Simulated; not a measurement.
Entries from a set of simulations; values are calculated unless marked as measured.

```cif
data_la6wo12
_symmetry_space_group_name_H-M 'R-3:H'
_symmetry_Int_Tables_number 148
_cell_length_a 10.2192
_cell_length_b 10.2192
_cell_length_c 9.8629
_cell_angle_alpha 90.000
_cell_angle_beta 90.000
_cell_angle_gamma 120.000
_cell_volume 892.02
loop_
_atom_site_label
_atom_site_type_symbol
_atom_site_symmetry_multiplicity
_atom_site_Wyckoff_symbol
_atom_site_fract_x
_atom_site_fract_y
_atom_site_fract_z
_atom_site_occupancy
La1 La 18 f 0.95206 0.20862 0.35160 1
W1 W 3 a 0.00000 0.00000 0.00000 1
O1 O 18 f 0.84331 0.37326 0.43997 1
O2 O 18 f 0.96206 0.18990 0.59520 1
_calc_subject 'La6WO12 (R-3) as a reference phase'
_calc_method 'plane-wave PAW DFT, PBEsol; relaxation of a reference phase for chemical potentials; PAW set soft_1'
_calc_program 'unnamed code'
_calc_settings 'cutoff 420 eV, 4×4×4 k-mesh, smearing width 0.01 eV, PAW set soft 1'
_calc_cost '1 run, 63 s in all on 4 threads of Arm Neoverse V2, shared host (the runs of this entry)'
_calc_formation_energy_from_la_dhcp_w_bcc_and_o_o2_molecule '-3.298 eV/atom'
_calc_volume_per_atom_start_and_end '15.99 and 15.65 Å³'
_calc_cell_vectors_at_the_end_lengths '6.754, 6.754, 6.754 Å'
```

[Logs are printed without paths, hosts, clocks, repeated set-up lines and the standing remarks that a program may print on its own settings, such as how far it seeks lower states.]

[Hosts, paths, dates, database ids (printed as entryN), source tags and the programs' standing remarks are cut or masked in the printed files.]
